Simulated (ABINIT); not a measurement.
**Quasiparticle gap of PbI2 (P-3m1) in ABINIT**

How does a plane-wave GW calculation on PbI2 (P-3m1) run from the first input to the gap?

Main program and level: ABINIT 10.8.3; PBE and many-body steps on it, plane waves.

## Step 1: Starting point

It takes space group P-3m1 (No. 164, trigonal). The conventional cell has a = 4.555 Å, b = 4.555 Å, c = 6.977 Å, α = 90.00°, β = 90.00°, γ = 120.00°. Nearest to Pb lie 6 I at 3.21 Å. Nearest to I lie 3 Pb at 3.21 Å. Farther neighbours and most contacts between anions are not listed.

Coordinates:

```cif
data_structure
_symmetry_space_group_name_H-M 'P 1'
_symmetry_Int_Tables_number 1
_cell_length_a 4.5550
_cell_length_b 4.5550
_cell_length_c 6.9770
_cell_angle_alpha 90.000
_cell_angle_beta 90.000
_cell_angle_gamma 120.000
_cell_volume 125.36
loop_
_atom_site_label
_atom_site_type_symbol
_atom_site_fract_x
_atom_site_fract_y
_atom_site_fract_z
_atom_site_occupancy
Pb1 Pb 0.00000 0.00000 0.00000 1
I2 I 0.33333 0.66667 0.26500 1
I3 I 0.66667 0.33333 0.73500 1
```

The cell and positions come from the Crystallography Open Database and are kept as given unless a step says otherwise. Spin-orbit coupling is left out unless a step names it.

## Step 2: Ground state

This step: ABINIT 10.8.3; DFT, PBE, plane waves, norm-conserving pseudopotentials.

The ground-state density comes first.

run.abi reads:

```
acell 3*1.0 Angstrom
rprim 
  4.554999999978 0.000000000005 0.000000000000
  -2.277499999993 3.944745714217 0.000000000000
  0.000000000000 0.000000000000 6.977000000000
ntypat 2
znucl 82 53
natom 3
typat 1 2 2
xred 
  0.000000000000 0.000000000000 0.000000000000
  0.333333333333 0.666666666667 0.265000000000
  0.666666666667 0.333333333333 0.735000000000
pp_dirpath "pseudos"
pseudos "Pb.upf, I.upf"
ecut 34
ngkpt 6 6 4
nshiftk 1
shiftk 0 0 0
kptopt 1
chksymbreak 0
nband 41
occopt 1
tolvrs 1e-10
nstep 60
prtwf 0
optforces 0
optstress 0
indata_prefix "in"
outdata_prefix "out"
tmpdata_prefix "tmp"
```

Launch:

```sh
$ OMP_NUM_THREADS=1 mpirun -n 4 abinit run.abi > log
```

Numbers of over 12 decimals in the logs are rounded to 6 here.

The log of the run:

```text
.Version 10.8.3 of ABINIT. v10.8.2 released Aug 2026.

 Symmetries : space group P-3 m 1 (#164); Bravais hP (primitive hexag.)
================================================================================
 Values of the parameters that define the memory need of the present run
     intxc =       0    ionmov =       0      iscf =       7    lmnmax =       8
     lnmax =       8     mgfft =      72  mpssoang =       4    mqgrid =    3461
     natom =       3  nloc_mem =       1    nspden =       1   nspinor =       1
    nsppol =       1      nsym =      12    n1xccc =    2501    ntypat =       2
    occopt =       1   xclevel =       2
-    mband =          41        mffmem =           1         mkmem =           6
       mpw =        8025          nfft =      165888          nkpt =          24
================================================================================
  Rough estimation (10% accuracy) of disk space for files :
================================================================================

--------------------------------------------------------------------------------
------------- Echo of variables that govern the present computation ------------
--------------------------------------------------------------------------------
 -outvars: echo values of preprocessed input variables --------
            acell      1.8897261259E+00  1.8897261259E+00  1.8897261259E+00 Bohr

      chksymbreak           0
             ecut      3.40000000E+01 Hartree
-          fftalg         312

              ixc     -101130
              kpt      0.00000000E+00  0.00000000E+00  0.00000000E+00
                       1.66666667E-01  0.00000000E+00  0.00000000E+00
                       3.33333333E-01  0.00000000E+00  0.00000000E+00
                       5.00000000E-01  0.00000000E+00  0.00000000E+00
                       1.66666667E-01  1.66666667E-01  0.00000000E+00
                       3.33333333E-01  1.66666667E-01  0.00000000E+00
                       3.33333333E-01  3.33333333E-01  0.00000000E+00
                       0.00000000E+00  0.00000000E+00  2.50000000E-01
                       1.66666667E-01  0.00000000E+00  2.50000000E-01
   [... 13 further rows ...]
                       3.33333333E-01  1.66666667E-01  5.00000000E-01
                       3.33333333E-01  3.33333333E-01  5.00000000E-01
         kptrlatt        6    0    0      0    6    0      0    0    4
          kptrlen      5.16462150E+01
P           mkmem           6
            natom           3
            nband          41
            ngfft          48      48      72
             nkpt          24
            nstep          60
             nsym          12
           ntypat           2
              occ      2.000000  2.000000  2.000000  2.000000  2.000000  2.000000
                       2.000000  2.000000  2.000000  2.000000  2.000000  2.000000
                       2.000000  2.000000  2.000000  2.000000  2.000000  2.000000
                       2.000000  2.000000  2.000000  2.000000  2.000000  2.000000
                       2.000000  2.000000  2.000000  2.000000  2.000000  2.000000
                       2.000000  2.000000  2.000000  2.000000  2.000000  2.000000
                       0.000000  0.000000  0.000000  0.000000  0.000000
        optforces           0
        optstress           0
            prtwf           0
            rprim      4.5550000000E+00  5.0000000000E-12  0.0000000000E+00
[...]
spgroup         164

           tolvrs      1.00000000E-10

             xred      0.0000000000E+00  0.0000000000E+00  0.0000000000E+00
[...]
znucl       82.00000   53.00000

================================================================================

 chkinp: Checking input parameters for consistency.

================================================================================
== DATASET  1 ==================================================================
-   mpi_nproc: 4, omp_nthreads: 1 (-1 if OMP is not activated)

--- !DatasetInfo
iteration_state: {dtset: 1, }
dimensions: {natom: 3, nkpt: 24, mband: 41, nsppol: 1, nspinor: 1, nspden: 1, mpw: 8025, }
cutoff_energies: {ecut:  34.0, pawecutdg:  -1.0, }
electrons: {nelect:   7.20000000E+01, charge:   0.00000000E+00, occopt:   1.00000000E+00, tsmear:   1.00000000E-02, }

 Real(R)+Recip(G) space primitive vectors, cartesian coordinates (Bohr,Bohr^-1):
 R(1)=  8.6077025  0.0000000  0.0000000  G(1)=  0.1161750  0.0670737  0.0000000
 R(2)= -4.3038513  7.4544890  0.0000000  G(2)=  0.0000000  0.1341474  0.0000000
 R(3)=  0.0000000  0.0000000 13.1846192  G(3)=  0.0000000  0.0000000  0.0758460
 Unit cell volume ucvol=  8.4600459E+02 bohr^3
 Angles (23,13,12)=  9.00000000E+01  9.00000000E+01  1.20000000E+02 degrees

 getcut: wavevector=  0.0000  0.0000  0.0000  ngfft=  48  48  72
         ecut(hartree)=     34.000   => boxcut(ratio)=   2.08046

--- Pseudopotential description ------------------------------------------------
- Pb Generated using ONCVPSP code by D. R. Hamann
- 82.00000  22.00000  220131                  znucl, zion, pspdat
12 -101130 3 -1 1692                          pspcod,pspxc,lmax,lloc,mmax
     nproj     2     2     2     1
  pspatm : epsatm=   27.21822286
         --- l  ekb(1:nproj) -->
[...]
3    9.337611
 pspatm: atomic psp has been read  and splines computed

- I Generated using ONCVPSP code by D. R. Hamann
- 53.00000  25.00000  220131                  znucl, zion, pspdat
12 -101130 3 -1 1188                          pspcod,pspxc,lmax,lloc,mmax
     nproj     2     2     2     2
  pspatm : epsatm=   25.72445091
         --- l  ekb(1:nproj) -->
[...]
pspatm: atomic psp has been read  and splines computed

   5.66403298E+03                                ecore*ucvol(ha*bohr**3)
--------------------------------------------------------------------------------

_setup2: Arith. and geom. avg. npw (full set) are    8011.590    8011.586

================================================================================

--- !BeginCycle
iteration_state: {dtset: 1, }
solver: {iscf: 7, nstep: 60, nline: 4, wfoptalg: 0, }
tolerances: {tolvrs: 1.00E-10, }

     iter   Etot(hartree)      deltaE(h)  residm     vres2
 ETOT  1  -833.00231856157    -8.330E+02 1.084E+00 4.338E+02
 ETOT  2  -834.90180338063    -1.899E+00 7.595E-03 1.570E+01
 ETOT  3  -834.90477335230    -2.970E-03 1.826E-03 1.889E+00
 ETOT  4  -834.90510769772    -3.343E-04 5.393E-04 7.456E-01
 ETOT  5  -834.90522644409    -1.187E-04 1.639E-04 5.056E-02
 ETOT  6  -834.90522750165    -1.058E-06 8.121E-05 1.116E-02
 ETOT  7  -834.90522780638    -3.047E-07 5.874E-05 1.444E-03
 ETOT  8  -834.90522786027    -5.388E-08 5.852E-05 1.659E-04
 ETOT  9  -834.90522786890    -8.633E-09 3.703E-05 1.415E-05
 ETOT 10  -834.90522786935    -4.491E-10 3.353E-05 2.709E-07
 ETOT 11  -834.90522786940    -5.627E-11 1.973E-05 3.194E-09
 ETOT 12  -834.90522786936     4.945E-11 1.704E-05 1.802E-10
 ETOT 13  -834.90522786940    -4.616E-11 9.652E-06 1.943E-11

 At SCF step   13       vres2   =  1.94E-11 < tolvrs=  1.00E-10 =>converged.

--- !ResultsGS
iteration_state: {dtset: 1, }
comment   : Summary of ground state results
lattice_vectors:
- [  8.6077025,   0.0000000,   0.0000000, ]
- [ -4.3038513,   7.4544890,   0.0000000, ]
- [  0.0000000,   0.0000000,  13.1846192, ]
lattice_lengths: [   8.60770,    8.60770,   13.18462, ]
lattice_angles: [ 90.000,  90.000, 120.000, ] # degrees, (23, 13, 12)
lattice_volume:   8.4600459E+02
convergence: {deltae: -4.616E-11, res2:  1.943E-11, residm:  9.652E-06, diffor:  0.000E+00, }
etotal    :  -8.34905228E+02
entropy   :   0.00000000E+00
fermie    :   1.45798531E-01
cartesian_stress_tensor: null
pressure_GPa: null
xred      :
- [  0.0000E+00,   0.0000E+00,   0.0000E+00, Pb]
- [  3.3333E-01,   6.6667E-01,   2.6500E-01,  I]
- [  6.6667E-01,   3.3333E-01,   7.3500E-01,  I]
cartesian_forces: null
force_length_stats: {min: null, max: null, mean: null, }

 Integrated electronic density in atomic spheres:
 ------------------------------------------------
 Atom  Sphere_radius  Integrated_density
[...]
2        2.00000         20.72750398
    3        2.00000         20.72750398
================================================================================

 ----iterations are completed or convergence reached----

 Mean square residual over all n,k,spin=   10.894E-09; max=  96.516E-07
 reduced coordinates (array xred) for    3 atoms
       0.000000000000      0.000000000000      0.000000000000
       0.333333333333      0.666666666667      0.265000000000
       0.666666666667      0.333333333333      0.735000000000
 rms dE/dt=  0.0000E+00; max dE/dt=  0.0000E+00; dE/dt below (all hartree)
    1       0.000000000000      0.000000000000      0.000000000000
    2       0.000000000000      0.000000000000      0.000000000000
    3       0.000000000000      0.000000000000      0.000000000000

 cartesian coordinates (angstrom) at end:
    1      0.000000     0.000000     0.000000
    2     -2.67e-12     2.629830     1.848905
    3      2.277500     1.314915     5.128095
 length scales=  1.889726125908  1.889726125908  1.889726125908 bohr
              =  1.000000000000  1.000000000000  1.000000000000 angstroms
 prteigrs : about to open file out_EIG
 Fermi (or HOMO) energy (hartree) =   0.14580   Average Vxc (hartree)=  -0.31568
 Eigenvalues (hartree) for nkpt=  24  k points:
 kpt#   1, nband= 41, wtk=  0.00694, kpt=  0.0000  0.0000  0.0000 (reduced coord)
  -6.29119   -6.29116   -4.96319   -4.33282   -4.33278   -4.33273   -4.33273   -4.33269
  -4.33269   -2.82048   -2.82039   -2.82039   -1.46200   -1.46197   -1.46197   -1.46101
  -1.46101   -1.46050   -1.46050   -1.45974   -1.45942   -1.45942   -0.44660   -0.44660
  -0.44607   -0.44579   -0.44579   -0.30393   -0.27673   -0.10752    0.10351    0.10819
   0.10819    0.11148    0.11148    0.11960    0.23688    0.26993    0.26993    0.38184
   0.42292
 prteigrs : prtvol=0 or 1, do not print more k-points.

--- !EnergyTerms
iteration_state     : {dtset: 1, }
comment             : Components of total free energy in Hartree
kinetic             :  2.68710000128329E+02
hartree             :  3.12403823577424E+02
xc                  : -1.13202784043240E+02
Ewald energy        : -3.64183929011416E+02
psp_core            :  6.69503811814990E+00
local_psp           : -9.46646665652694E+02
non_local_psp       :  1.31928901404667E+00
total_energy        : -8.34905227869401E+02
total_energy_eV     : -2.27189286343431E+04
band_energy         : -1.37959483645715E+02

== END DATASET(S) ==============================================================
================================================================================

 -outvars: echo values of variables after computation  --------
           etotal     -8.3490522787E+02
            nband          41
             nkpt          24
          spgroup         164
 [... the other variables as echoed above ...]

 Calculation completed.
```

Run time: 1.9 min. Hardware: 4 MPI ranks of Arm Neoverse V1, shared host; peak memory 0.5 GiB.

This step gave:

* total energy: -22718.9286 eV
* gap: 2.233 eV
* k of the valence top: 0, 0, 0.5
* k of the conduction bottom: 0, 0, 0.5
* least direct gap: 2.233 eV

The gap is direct, at (0.000, 0.000, 0.500).

[end of part 1 of 3]

[Paths, hosts, dates, memory and timing lines, banners, echoed tables and standing remarks are left out of the program output.]

[Logs are printed without paths, hosts, clocks, repeated set-up lines and the standing remarks that a program may print on its own settings, such as how far it seeks lower states.]

[Runs of the session that timed out or met a known fault of the program may be left out.]

[Hosts, paths, dates, database ids (printed as entryN), source tags and the programs' standing remarks are cut or masked in the printed files.]

[G0W0 gaps are taken among the corrected bands and points alone; a level outside them can change the order at an edge.]

[Where the unnamed code stands beside ABINIT at settings called matched, ABINIT's density can come from a denser mesh and the files from another edition; pairs whose starting gaps differed by over 0.03 eV were left out, so agreement reads better than it is.]
